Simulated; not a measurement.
# Magnetic state of VS2 from several starts, part 2 of 2

A self-consistent run ends on one state, which hangs on the start. Several orders of VS2 are therefore started and their energies compared.

Plane-wave spin-polarised DFT; first run at LDA with U = 3.2 eV on V d; each input names its own settings.

So far. Step 2 (Start 1: ferro ++): The run ends ferromagnetic, with moments up to 1.08 μB.

## Step 3: Start 2: antiferro q=(0,1/2,0) +−+−

Level of this step: LDA with U = 3.2 eV on V d; plane-wave spin-polarised DFT, collinear, default PAW files, self-consistent single point.

Wavevectors q are in fractions of the reciprocal vectors of the first cell as typed.

Opposed moments come next; the k mesh has the same density, so that energies compare.

To compare like with like, the orbital state of the lowest run so far is carried over.

The cell is doubled to 12 atoms to hold this order.

Contents of input.yaml:

```yaml
crystal:
  lattice:
    - [3.1878180819, 0.0, 0.0]
    - [-3.187818082, 5.5214628832, 0.0]
    - [0.0, 0.0, 12.63174086]
  atoms:
    - { symbol: V, position: [0.66666667, 0.166666665, 0.75], spin: 2.0 }
    - { symbol: V, position: [0.66666667, 0.666666665, 0.75], spin: -2.0 }
    - { symbol: V, position: [0.33333333, 0.333333335, 0.25], spin: 2.0 }
    - { symbol: V, position: [0.33333333, 0.833333335, 0.25], spin: -2.0 }
    - { symbol: S, position: [0.33333333, 0.333333335, 0.86723106] }
    - { symbol: S, position: [0.33333333, 0.833333335, 0.86723106] }
    - { symbol: S, position: [0.66666667, 0.166666665, 0.36723106] }
    - { symbol: S, position: [0.66666667, 0.666666665, 0.36723106] }
    - { symbol: S, position: [0.33333333, 0.333333335, 0.63276894] }
    - { symbol: S, position: [0.33333333, 0.833333335, 0.63276894] }
    - { symbol: S, position: [0.66666667, 0.166666665, 0.13276894] }
    - { symbol: S, position: [0.66666667, 0.666666665, 0.13276894] }
magnetization:
  spin_polarized: true
kpoints:
  mp_grid: { grid: [10, 5, 2] }
hamiltonian:
  xc: lda
  hubbard:
    occupation_matrices:
      a0_more:
        matrix:
          - [0.6092, 0.0, 0.0, 0.0, 0.0]
          - [0.0, 0.4846, 0.0, 0.0, 0.0]
          - [0.0, 0.0, 0.4846, 0.0, 0.0]
          - [0.0, 0.0, 0.0, 0.5116, 0.0]
          - [0.0, 0.0, 0.0, 0.0, 0.5116]
      a0_less:
        matrix:
          - [0.0892, 0.0, 0.0, 0.0, 0.0]
          - [0.0, 0.3752, 0.0, 0.0, 0.0]
          - [0.0, 0.0, 0.3752, 0.0, 0.0]
          - [0.0, 0.0, 0.0, 0.1833, 0.0]
          - [0.0, 0.0, 0.0, 0.0, 0.1833]
      a1_more:
        matrix:
          - [0.6092, 0.0, 0.0, 0.0, 0.0]
          - [0.0, 0.4846, 0.0, 0.0, 0.0]
          - [0.0, 0.0, 0.4846, 0.0, 0.0]
          - [0.0, 0.0, 0.0, 0.5116, 0.0]
          - [0.0, 0.0, 0.0, 0.0, 0.5116]
      a1_less:
        matrix:
          - [0.0892, 0.0, 0.0, 0.0, 0.0]
          - [0.0, 0.3752, 0.0, 0.0, 0.0]
          - [0.0, 0.0, 0.3752, 0.0, 0.0]
          - [0.0, 0.0, 0.0, 0.1833, 0.0]
          - [0.0, 0.0, 0.0, 0.0, 0.1833]
    sites:
      - { site: 0, l: d, u_eff: 3.2, starting_ns: [{ spin: up, occupation_matrix: a0_more }, { spin: down, occupation_matrix: a0_less }] }
      - { site: 1, l: d, u_eff: 3.2, starting_ns: [{ spin: up, occupation_matrix: a0_less }, { spin: down, occupation_matrix: a0_more }] }
      - { site: 2, l: d, u_eff: 3.2, starting_ns: [{ spin: up, occupation_matrix: a1_more }, { spin: down, occupation_matrix: a1_less }] }
      - { site: 3, l: d, u_eff: 3.2, starting_ns: [{ spin: up, occupation_matrix: a1_less }, { spin: down, occupation_matrix: a1_more }] }
    projectors: ortho-atomic
scf:
  occupations: { method: fermi_dirac, width: 0.02 }
  lower_state_search: "off"
checkpoint:
  write: ground.run
  compress: false
  write_wavefunctions: false
  write_every: 100000
```

Launch:

```bash
dft run input.yaml --threads 4 --pin off --max-ram 8192MiB --backend cpu --events-out ev --progress --plain --runs-dir out
```

Numbers of over 12 decimals in the logs are rounded to 6 here.

What it wrote:

```text
[...]
Crystal: 12 atoms, lattice volume = 222.337 Å³
Basis set: ecut = 420 eV, 4363 PW (Γ)
Bands: 66, of which v1, the nominal top of the filled ones, is band 50 counted from 1 (49 counted from 0)
Symmetry: 8 space group operations
[...]
k-points: 36 of 100
[...]
Starting moments: Σ|m| = 8 μB on 4 of 12 sites
Starting magnetic order: antiferromagnet; a translation exchanges its spin sublattices: spin-degenerate at every k-point
[...]
the translation (0, 0.5, 0) carries every atom to within crystal.symmetry.tolerance of an atom of its element with the starting moment reversed, but both spin channels are solved: the dense FFT box has an odd point count along it
SCF iter   1: F=—  HF=-18397.647676 eV  |F-HF|=—  |Δ(HF+E_count)|=         —  Δρ=3.77e-2 (↑3.77e-2 ↓3.77e-2)  dr2=2.17e1  dr2_m=1.59e0  M=-0.000 μB ∫|m|=6.799 μB  β_m=0.30  ethr=3.10e-3  ⟨swp⟩=6.1  Hψ=17307  notcnv=0  defer=199
[...]
SCF iter  19: F=-18394.729023 eV  HF=-18394.729023 eV  |F-HF|=2.97e-8  |Δ(HF+E_count)|=   2.09e-7  Δρ=2.42e-6 (↑2.05e-6 ↓2.42e-6)  dr2=5.16e-8  dr2_m=1.72e-9  M=-0.000 μB ∫|m|=4.412 μB  ethr=1.00e-10  ⟨swp⟩=1.0  Hψ=12604  notcnv=0
SCF 1 converged in 19 iterations: F = -18394.729023 eV  dr2 = 5.16e-8
[...]
SCF converged after 19 iterations
Magnetization: -0.0000 μB (50.0000 up, 50.0000 down)
Absolute magnetization: 4.4116 μB (∫|ρ↑−ρ↓|, with the PAW one-centre terms)
[...]
Per-site moments (μB) at R_I (Å): [(0.822776, 0.974431), (-0.822779, 0.974431), (0.822776, 0.974431), (-0.822779, 0.974431), (-0.043643, 0.974431), (0.043643, 0.974431), (-0.043643, 0.974431), (0.043643, 0.974431), (-0.043643, 0.974431), (0.043643, 0.974431), (-0.043643, 0.974431), (0.043643, 0.974431)]
Free energy (F): -18394.729023 eV
[...]
Internal energy: -18394.728933 eV  (E = F + TS)
E sigma→0 (E₀):  -18394.728978 eV
Entropy (-TS):   -0.000089 eV (-0.007 meV/atom)
Fermi energy:    7.439886 eV
[...]
--- Specified on-site occupations, and those of the state reported ---
  electrons in the specified blocks: 15.2312 specified, 15.1680 found
  site 3 (l=d) ↓: largest change of an orbital's occupation 0.2102; electrons 2.6016 specified, 2.4052 found; spectral distance 0.3114
[...]
site 0 (l=d) ↑: largest change of an orbital's occupation 0.2102; electrons 2.6016 specified, 2.4052 found; spectral distance 0.3114
[...]
Occupation matrices written to <dir>
```

The job ended after 26 s (4 threads of Arm Neoverse V1, shared host; peak memory 1.3 GiB; 1.7 min of CPU time).

Site moment by atom:

```tsv
atom	site moment (μB)
V1	0.823
V2	-0.823
V3	0.823
V4	-0.823
S5	-0.044
S6	0.044
S7	-0.044
S8	0.044
S9	-0.044
S10	0.044
S11	-0.044
S12	0.044
```

The run ends antiferromagnetic, with moments up to 0.823 μB, 39.5 meV an atom above the first run in free energy.

## Step 4: Ranking

Lowest of the starts tried; no proof of the ground state. Ranking, by row:

```tsv
typed order	final state	order kept	energy over the lowest (meV an atom)	energy (meV a magnetic atom)	largest moment (μB)	net moment (μB a cell)	atoms
ferro ++	ferromagnetic	yes	0	0	1.085	2	6
antiferro q=(0,1/2,0) +-+-	antiferromagnetic	yes	39.48	118.5	0.823	0	12
```

## Step 5: What came out

| Property | Result |
| --- | --- |
| lowest state found | ferromagnetic (typed ferro ++) |
| largest site moment in that state | 1.08 μB |
| net moment a cell in that state | 2 μB |
| next state | antiferromagnetic, 118 meV a magnetic atom higher |

In words: Of the runs that finished, the ferromagnetic state from the start «ferro ++» lies lowest, with moments up to 1.08 μB, 118 meV a magnetic atom below the next, an antiferromagnetic state. A coupling run on the lowest state with moments reads a negative rotation (-3.5 meV a cell at q = (0.00, 0.00, 0.00) of its cell, a point of a coarse mesh), so another order, collinear or not, may lie lower; for orders in the ranking the self-consistent energies outweigh this reading.

**Limits.** Only 2 distinct collinear end states were compared; further patterns, canted and longer-period orders are not in the ranking. The cell is a computed entry of a database, at its computed volume; whether it is the phase that this substance takes at low temperature was not checked, so the results belong to this structure alone.

[Logs and program files are shortened in this print: banners, set-up blocks, solver, clock and traceback lines can be left out without a mark of their own.]

[Logs are printed without paths, hosts, clocks, repeated set-up lines and the standing remarks that a program may print on its own settings, such as how far it seeks lower states.]

[Hosts, paths, dates, database ids (printed as entryN), source tags and the programs' standing remarks are cut or masked in the printed files.]

[Where a cell is said to come from a database of computed structures, the database is the Materials Project.]
